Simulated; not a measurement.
**Tc of BaBi3 (Pm-3m) from its phonons**

Aim: the phonon-mediated transition temperature of BaBi3 (Pm-3m) at ambient pressure, over a range of μ*. The cell shown first is a relaxed one, from steps not shown here.

Main program and level: unnamed code; DFT PBEsol, scalar-relativistic, plane waves, PAW; PAW set soft_1.

The experiments to compare with:

“Superconducting properties and hydrostatic pressure effect on ABi3 (A=Ba,Sr) single crystals” (2016, arxiv:1607.03477) quotes from earlier work for BaBi3 (single crystal from earlier work): superconducting transition temperature (earlier single-crystal report) 5.9 K.

## 1. The cell after earlier relaxation steps

Symmetry: Pm-3m, No. 221, cubic system. The conventional cell has a = 5.056 Å, b = 5.056 Å, c = 5.056 Å, α = 90.00°, β = 90.00°, γ = 90.00°. Ba has 12 Bi at 3.57 Å nearest. Bi has 8 Bi at 3.57 Å and 4 Ba at 3.57 Å nearest. Farther neighbours are not listed.

## 2. Electron–phonon run: q 2×2×2, k 6×6×6, scattering 8×8×8

The run that gives the couplings also evaluates McMillan's and Allen and Dynes's formulas and, where asked, the Eliashberg equations, over a range of μ*.

The input, input.yaml:

```yaml
crystal:
  lattice:
    - [5.0555266525, 0.0, 0.0]
    - [0.0, 5.0555266525, 0.0]
    - [0.0, 0.0, 5.0555266525]
  atoms:
    - { symbol: Ba, position: [0.0, 0.0, 0.0] }
    - { symbol: Bi, position: [0.0, 0.5, 0.5] }
    - { symbol: Bi, position: [0.5, 0.0, 0.5] }
    - { symbol: Bi, position: [0.5, 0.5, 0.0] }
kpoints:
  mp_grid: { grid: [6, 6, 6] }
hamiltonian:
  xc: pbesol
  pseudopotentials: { kind: paw, paw: { folder: soft_1 }, xc_functional: pbe }
scf:
  occupations: { method: methfessel_paxton, width: 0.2 }
output:
  eigenvalues: true
phonons:
  method: dfpt
  qmesh: [2, 2, 2]
  temperatures: { t_max: 1000, t_step: 50 }
  qpath:
    path:
      - [[0.0, 0.0, 0.0], [0.0, 0.5, 0.0], [0.5, 0.5, 0.0], [0.0, 0.0, 0.0], [0.5, 0.5, 0.5], [0.0, 0.5, 0.0]]
      - [[0.5, 0.5, 0.5], [0.5, 0.5, 0.0]]
    npoints: 6
  electrical_resistivity:
    mesh: [8, 8, 8]
    temperatures: [20.0, 50.0, 80.0, 100.0, 150.0, 200.0, 273.0, 300.0, 400.0, 500.0, 600.0, 800.0]
  superconductivity: { mesh: [8, 8, 8] }
```

Command:

```console
dft run input.yaml --threads 16 --pin off --max-ram 92160MiB --backend cuda --events-out ev --progress --plain --runs-dir out --max-vram 78GiB
```

Planned after this: electron–phonon run: q 3×3×3, k 6×6×6, scattering 12×12×12; electron–phonon run: q 3×3×3, k 9×9×9, scattering 16×16×16. Settings of the main run: cutoff 420 eV, 9×9×9 k-mesh, Methfessel-Paxton occupations, smearing width 0.2 eV, 16×16×16 scattering mesh, 3×3×3 q-mesh, PAW set soft 1.

Q: Predict the coupling constant λ and log mean phonon energy ħω_log.

Above the Debye range the phonon population grows as T, and so does the scattering: the resistivity is close to linear in T. In the last run (PBEsol, q 3×3×3, k 9×9×9, scattering 16×16×16), with λ = 1.1 and ħω_log = 4.44 meV, Tc at μ* = 0.13 is 3.7 K by McMillan's formula, 4.0 K by Allen and Dynes's and 3.8 K by the anisotropic Eliashberg equations. Raising μ* from 0.10 to 0.16 lowers the Allen–Dynes value from 4.6 to 3.4 K.

| Item | Value |
| --- | --- |
| coupling constant λ | 1.12 |
| log mean phonon energy ħω_log | 4.44 meV |
| Allen–Dynes Tc at μ* = 0.1 | 4.57 K |
| Allen–Dynes Tc at μ* = 0.13 | 3.97 K |
| anisotropic Eliashberg Tc at μ* = 0.1 | 4.4 K |
| anisotropic Eliashberg Tc at μ* = 0.13 | 3.76 K |

The mean gap at a quarter of Tc gives 2Δ/k_B Tc = 3.86, against 3.53 in weak-coupling theory. The gap spreads from 0.56 to 0.76 meV over nine tenths of the Fermi surface. By the run's own test λ is not converged in the fine mesh: it moves by 7 % between the two finest, and by up to 18 % in the other runs. The run's transport test calls it not converged in the mesh; ρ(300 K) moves by 6 % in the component that moves most. λ of these runs moves by 4 to 18 % between their two finest meshes, and Tc by more, so small gaps between the runs or to the measured value rank nothing. Over the runs, λ takes the values 1.43, 1.13 and 1.12, in the order shown. No spin–orbit coupling, which matters for Bi. μ* is a typed number, phonons are harmonic, and spin fluctuations are left out; at μ* = 0.13 McMillan's formula turns 1 % in λ into about 1.5 % in Tc.

Calculation against experiment:

| quantity | measured | Allen–Dynes, PBEsol, q 2×2×2, fine 8×8×8 | Eliashberg, PBEsol, q 2×2×2, fine 8×8×8 | Allen–Dynes, PBEsol, q 3×3×3, fine 12×12×12 | Eliashberg, PBEsol, q 3×3×3, fine 12×12×12 | Allen–Dynes, PBEsol, q 3×3×3, fine 16×16×16 | Eliashberg, PBEsol, q 3×3×3, fine 16×16×16 |
| --- | --- | --- | --- | --- | --- | --- | --- |
| superconducting transition temperature (μ* = 0.13) (kelvin) | 5.9 | 4.30 (-27.1 %) | 4.44 (-24.7 %) | 3.83 (-35.1 %) | 3.63 (-38.5 %) | 3.97 (-32.7 %) | 3.76 (-36.3 %) |

Measured values from arxiv:1607.03477 (2016).

**Verdict.** For the superconducting transition temperature, of the levels listed nearest comes Eliashberg, PBEsol, q 2×2×2, fine 8×8×8 (-24.7 %, a clear miss) and farthest Eliashberg, PBEsol, q 3×3×3, fine 12×12×12 (-38.5 %, a clear miss). Limits of convergence are named above.

Wall times of the underlying runs (DFPT phonons and electron-phonon coupling, PBEsol, BaBi3, 4 atoms, cutoff 420 eV), all on 1 × NVIDIA GB200 (shared by up to 2 runs) with 16 threads of Arm Neoverse V2, shared host:

| k-mesh | q-mesh | dense mesh | wall time |
| --- | --- | --- | --- |
| 6×6×6 | 2×2×2 | 8×8×8 | 23 s |
| 6×6×6 | 3×3×3 | 12×12×12 | 43 s |
| 9×9×9 | 3×3×3 | 16×16×16 | 57 s |

[Logs are printed without paths, hosts, clocks, repeated set-up lines and the standing remarks that a program may print on its own settings, such as how far it seeks lower states.]

[Hosts, paths, dates, database ids (printed as entryN), source tags and the programs' standing remarks are cut or masked in the printed files.]
